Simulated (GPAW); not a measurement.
**Quasiparticle gap of PbI2 (P-3m1) in GPAW**

Wanted: ground state, empty states, screening and self-energy for PbI2 (P-3m1).

Program: GPAW 26.7.0. Level of theory: PBE and many-body steps on it, plane waves. Results are calculated unless marked as measured.

Most raw output is cut from this account.

## 1. The starting structure

It takes space group P-3m1 (No. 164, trigonal). Conventional cell: a = 4.555 Å, b = 4.555 Å, c = 6.977 Å, α = 90.00°, β = 90.00°, γ = 120.00°. Nearest to Pb lie 6 I at 3.21 Å. I has 3 Pb at 3.21 Å nearest. Farther neighbours and most contacts between anions are not listed.

The cell and positions come from the Crystallography Open Database and are kept as given unless a step says otherwise. Spin-orbit coupling is left out unless a step names it.

## 2. Ground state

This step: GPAW 26.7.0; DFT, PBE, plane waves, PAW.

The ground-state density comes first.

run.py reads:

```python
import json
import numpy as np
from gpaw.mpi import world
from ase import Atoms
from gpaw import GPAW, PW, FermiDirac

atoms = Atoms(['Pb', 'I', 'I'],
    cell=[[4.5550000000, 0.0000000000, 0.0000000000],
      [-2.2775000000, 3.9447457142, 0.0000000000],
      [0.0000000000, 0.0000000000, 6.9770000000]],
    scaled_positions=[[0.0000000000, 0.0000000000, 0.0000000000],
      [0.3333333333, 0.6666666667, 0.2650000000],
      [0.6666666667, 0.3333333333, 0.7350000000]],
    pbc=(True, True, True))
calc = GPAW(mode=PW(450),
    xc='PBE',
    kpts={'size': (6, 6, 4), 'gamma': True},
    occupations=FermiDirac(0.001),
    nbands=-7,
    convergence={'density': 1e-6, 'bands': -3},
    maxiter=100,
    txt='gs.txt')
atoms.calc = calc
res = {'energy': atoms.get_potential_energy()}
kpts = calc.get_ibz_k_points()
res['kpts'] = kpts
res['eigenvalues'] = [calc.get_eigenvalues(kpt=k) for k in range(len(kpts))]
res['n_electrons'] = calc.get_number_of_electrons()
calc.write('gs.gpw')

if world.rank == 0:
    with open('result.json', 'w') as f:
        json.dump(res, f, default=lambda x: x.tolist())
```

Launch:

```bash
> mpirun -n 4 gpaw python run.py
```

Run time: 9.5 s. Hardware: 4 MPI ranks of Arm Neoverse V1, shared host; peak memory 0.7 GiB.

This step gave:

| Quantity | Value |
| --- | --- |
| total energy | -8.722 eV |
| gap | 2.196 eV |
| k of the valence top | 0, 0, 0.5 |
| k of the conduction bottom | 0, 0, 0.5 |
| least direct gap | 2.196 eV |

The gap is direct, at (0.000, 0.000, 0.500).

## 3. Bands along the symmetry lines

Levels along a band path, at the cheap level, show where the edges lie and whether the meshes to come will hold them.

run.py reads:

```python
import json
import numpy as np
from gpaw.mpi import world
from gpaw import GPAW

path = [[0.000000, 0.000000, 0.000000],
    [0.062500, 0.000000, 0.000000],
    [0.125000, 0.000000, 0.000000],
    [0.187500, 0.000000, 0.000000],
    [0.250000, 0.000000, 0.000000],
    [0.312500, 0.000000, 0.000000],
    [0.375000, 0.000000, 0.000000],
    [0.437500, 0.000000, 0.000000],
    [0.500000, 0.000000, 0.000000],
    [0.479167, 0.041667, 0.000000],
    [0.458333, 0.083333, 0.000000],
    [0.437500, 0.125000, 0.000000],
    [0.416667, 0.166667, 0.000000],
    [0.395833, 0.208333, 0.000000],
    [0.375000, 0.250000, 0.000000],
    [0.354167, 0.291667, 0.000000],
    [0.333333, 0.333333, 0.000000],
    [0.291667, 0.291667, 0.000000],
    [0.250000, 0.250000, 0.000000],
    [0.208333, 0.208333, 0.000000],
    [0.166667, 0.166667, 0.000000],
    [0.125000, 0.125000, 0.000000],
    [0.083333, 0.083333, 0.000000],
    [0.041667, 0.041667, 0.000000],
    [0.000000, 0.000000, 0.000000],
    [0.000000, 0.000000, 0.062500],
    [0.000000, 0.000000, 0.125000],
    [0.000000, 0.000000, 0.187500],
    [0.000000, 0.000000, 0.250000],
    [0.000000, 0.000000, 0.312500],
    [0.000000, 0.000000, 0.375000],
    [0.000000, 0.000000, 0.437500],
    [0.000000, 0.000000, 0.500000],
    [0.062500, 0.000000, 0.500000],
    [0.125000, 0.000000, 0.500000],
    [0.187500, 0.000000, 0.500000],
    [0.250000, 0.000000, 0.500000],
    [0.312500, 0.000000, 0.500000],
    [0.375000, 0.000000, 0.500000],
    [0.437500, 0.000000, 0.500000],
    [0.500000, 0.000000, 0.500000],
    [0.479167, 0.041667, 0.500000],
    [0.458333, 0.083333, 0.500000],
    [0.437500, 0.125000, 0.500000],
    [0.416667, 0.166667, 0.500000],
    [0.395833, 0.208333, 0.500000],
    [0.375000, 0.250000, 0.500000],
    [0.354167, 0.291667, 0.500000],
    [0.333333, 0.333333, 0.500000],
    [0.291667, 0.291667, 0.500000],
    [0.250000, 0.250000, 0.500000],
    [0.208333, 0.208333, 0.500000],
    [0.166667, 0.166667, 0.500000],
    [0.125000, 0.125000, 0.500000],
    [0.083333, 0.083333, 0.500000],
    [0.041667, 0.041667, 0.500000],
    [0.000000, 0.000000, 0.500000],
    [0.500000, 0.000000, 0.500000],
    [0.500000, 0.000000, 0.437500],
    [0.500000, 0.000000, 0.375000],
    [0.500000, 0.000000, 0.312500],
    [0.500000, 0.000000, 0.250000],
    [0.500000, 0.000000, 0.187500],
    [0.500000, 0.000000, 0.125000],
    [0.500000, 0.000000, 0.062500],
    [0.500000, -0.000000, 0.000000],
    [0.333333, 0.333333, 0.500000],
    [0.333333, 0.333333, 0.437500],
    [0.333333, 0.333333, 0.375000],
    [0.333333, 0.333333, 0.312500],
    [0.333333, 0.333333, 0.250000],
    [0.333333, 0.333333, 0.187500],
    [0.333333, 0.333333, 0.125000],
    [0.333333, 0.333333, 0.062500],
    [0.333333, 0.333333, 0.000000]]
calc = GPAW('gs.gpw').fixed_density(kpts=path,
    symmetry='off',
    nbands=24,
    convergence={'bands': 20},
    txt='bands.txt')
res = {}
kpts = calc.get_ibz_k_points()
res['kpts'] = kpts
res['eigenvalues'] = [calc.get_eigenvalues(kpt=k) for k in range(len(kpts))]
res['n_electrons'] = calc.get_number_of_electrons()

if world.rank == 0:
    with open('result.json', 'w') as f:
        json.dump(res, f, default=lambda x: x.tolist())
```

Launch:

```bash
> mpirun -n 4 gpaw python run.py
```

Wall time 25 s (4 MPI ranks); peak memory 0.83 GiB.

Numbers from this step:

| Property | Result |
| --- | --- |
| gap | 2.196 eV |
| k of the valence top | 0, 0, 0.5 |
| k of the conduction bottom | 0, 0, 0.5 |
| least direct gap | 2.196 eV |

The gap is 2.196 eV, as in the run before at this level.

The electronic bands at the labelled points (eV, zero at the top of the highest filled band):

```tsv
point	band 11	band 12	band 13	band 14	band 15	band 16	band 17	band 18
Γ	-1.05	-0.96	-0.96	-0.73	2.43	3.33	3.33	6.43
halfway	-1.74	-0.78	-0.75	-0.23	2.81	3.60	3.72	5.84
M	-2.12	-1.59	-0.80	-0.39	2.84	3.67	4.72	5.07
halfway	-2.32	-1.52	-1.33	-0.51	3.57	3.93	4.66	5.54
K	-2.35	-1.64	-1.64	-0.70	4.29	4.29	4.56	6.41
halfway	-1.41	-1.34	-0.76	-0.27	3.31	3.50	3.82	6.13
Γ	-1.05	-0.96	-0.96	-0.73	2.43	3.33	3.33	6.43
halfway	-1.14	-0.85	-0.85	-0.27	2.32	3.24	3.24	6.53
A	-1.19	-0.78	-0.78	0.00	2.20	3.14	3.14	6.42
halfway	-1.58	-1.37	-1.00	-0.44	3.13	3.75	3.99	6.07
L	-1.76	-1.36	-1.17	-0.67	3.21	3.71	4.13	5.80
halfway	-2.23	-0.95	-0.87	-0.39	3.35	3.66	3.94	6.35
H	-2.70	-0.79	-0.79	-0.08	3.35	3.35	4.14	7.05
halfway	-1.80	-1.21	-1.09	-0.22	3.15	3.86	4.03	6.16
A	-1.19	-0.78	-0.78	0.00	2.20	3.14	3.14	6.42
jump to L	-1.76	-1.36	-1.17	-0.67	3.21	3.71	4.13	5.80
halfway	-2.03	-1.15	-0.97	-0.74	3.08	3.90	4.14	5.42
M	-2.12	-1.59	-0.80	-0.39	2.84	3.67	4.72	5.07
jump to H	-2.70	-0.79	-0.79	-0.08	3.35	3.35	4.14	7.05
halfway	-2.55	-1.18	-1.18	-0.38	3.80	3.80	4.35	6.64
K	-2.35	-1.64	-1.64	-0.70	4.29	4.29	4.56	6.41
```

## 4. Empty states on the mesh, 3×3×4 mesh, 294 bands

The sums over transitions need many empty states on a uniform mesh; this step solves for them.

run.py reads:

```python
import json
import numpy as np
from gpaw.mpi import world
from gpaw import GPAW

calc = GPAW('gs.gpw').fixed_density(kpts={'size': (3, 3, 4), 'gamma': True},
    parallel={'domain': 1, 'band': 1},
    txt='nscf.txt')
calc.diagonalize_full_hamiltonian(nbands=294)
calc.write('full.gpw', mode='all')
res = {}
kpts = calc.get_ibz_k_points()
res['kpts'] = kpts
res['eigenvalues'] = [calc.get_eigenvalues(kpt=k) for k in range(len(kpts))]
res['n_electrons'] = calc.get_number_of_electrons()

if world.rank == 0:
    with open('result.json', 'w') as f:
        json.dump(res, f, default=lambda x: x.tolist())
```

Launch:

```bash
> mpirun -n 4 gpaw python run.py
```

Wall time 70 s (4 MPI ranks); peak memory 3 GiB; 4.6 min of CPU time.

This step gave:

| Item | Value |
| --- | --- |
| gap | 2.196 eV |
| k of the valence top | 0, 0, 0.5 |
| k of the conduction bottom | 0, 0, 0.5 |
| least direct gap | 2.196 eV |
| k points computed | 10 |
| lowest point of the top converged band, above the valence top | 91.7737 eV |

On this mesh the gap is 2.196 eV.

## 5. Screening and self-energy, 3×3×4 mesh, 284 bands, screening to 100 eV

Now the one-shot GW correction: screening in the RPA, then the self-energy of the levels asked for.

This step: G0W0 on PBE, plane waves, PAW.

run.py reads:

```python
import json
import numpy as np
from gpaw.mpi import world
from gpaw.response.g0w0 import G0W0

gw = G0W0('full.gpw',
    filename='gw',
    kpts=[0, 2],
    bands=(12, 16),
    ecut=100,
    nbands=284,
    integrate_gamma='WS',
    ppa=True)
gw.calculate()
res = {mode: {k: v for k, v in r.items() if k != 'sigma_eskwn'}
       for mode, r in gw.all_results.items()}

if world.rank == 0:
    with open('result.json', 'w') as f:
        json.dump(res, f, default=lambda x: x.tolist())
```

Launch:

```bash
> mpirun -n 4 gpaw python run.py
```

The job ended after 2.5 min (4 MPI ranks; peak memory 1.8 GiB; 10 min of CPU time).

This step gave:

```
G0W0 gap on the points computed              : 3.053 eV
least direct G0W0 gap on the computed points : 3.053 eV
Z at the valence top                         : 0.7958
Z at the conduction bottom                   : 0.8152
starting gap on the mesh                     : 2.196 eV
k of the valence top                         : 0, 0, 0.5
k of the conduction bottom                   : 0, 0, 0.5
```

The gap on the mesh goes from 2.20 eV to 3.05 eV, a correction of +0.86 eV.

Limits: finite bands, cutoff and mesh; no spin-orbit coupling; coarse k mesh. v1 is the top filled band, c1 the lowest empty one. The levels before and after the correction (eV, zero at the valence-band top of each column):

```tsv
	conduction bottom	valence top
Kohn-Sham	2.20	0.00
G0W0	3.05	0.00
```

```tsv
	level	energy (eV)
Kohn-Sham	(0 0 0.5) v2	-0.779
Kohn-Sham	(0 0 0.5) v1	0.000
Kohn-Sham	(0 0 0.5) c1	2.196
Kohn-Sham	(0 0 0.5) c2	3.143
G0W0	(0 0 0.5) v2	-0.982
G0W0	(0 0 0.5) v1	0.000
G0W0	(0 0 0.5) c1	3.053
G0W0	(0 0 0.5) c2	4.071
```

## 6. Where the time went

Times are wall times on 4 MPI ranks of Arm Neoverse V1, shared host, good to a factor of about two.

```tsv
step	time	share	memory (GiB)
ground state	9.5 s	4 %	0.7
bands along the symmetry lines	25 s	10 %	0.83
empty states on the mesh	70 s	27 %	3.0
screening and self-energy	2.5 min	59 %	1.8
```

## 7. Outcome

| Property | Result |
| --- | --- |
| PBE gap | 2.20 eV, direct |
| G0W0 gap on the mesh | 3.05 eV |
| GW settings | 3×3×4 mesh, 284 bands, screening to 100 eV, Godby-Needs plasmon pole |
| known limits | not at the basis limit; no spin-orbit coupling; coarse k mesh |

In words: G0W0 moves the gap on the mesh from 2.20 eV to 3.05 eV (+0.86 eV), with Z of 0.80 and 0.82 at the edges. Only 2 of the mesh's irreducible points were corrected, so a valley elsewhere could overtake. The dearest step here is «screening and self-energy». Bands and cutoff are finite, so the gap is not at the basis limit. The miss can reach some tenths of an eV and take either sign; the mesh is an error of its own. These stock PAW sets were not made for GW; the filled d or f shell of I lies in the frozen core, which bears on start and correction. In the G0W0 run levels were corrected at 2 k points alone, so a gap called «on the mesh» is the least over those, and an edge elsewhere would be missed. The 3×3×4 mesh is coarse for this cell, which bears on the long-range parts of exchange and screening. Where an edge is built on 6p states of lead, bismuth or thallium, scalar-relativistic gaps usually stand too wide, by a few tenths to over one eV. The many-body steps are scalar-relativistic: spin-orbit coupling is not in them.

[Paths, hosts, dates, memory and timing lines, banners, echoed tables and standing remarks are left out of the program output.]

[Logs are printed without paths, hosts, clocks, repeated set-up lines and the standing remarks that a program may print on its own settings, such as how far it seeks lower states.]

[Runs of the session that timed out or met a known fault of the program may be left out.]

[Hosts, paths, dates, database ids (printed as entryN), source tags and the programs' standing remarks are cut or masked in the printed files.]
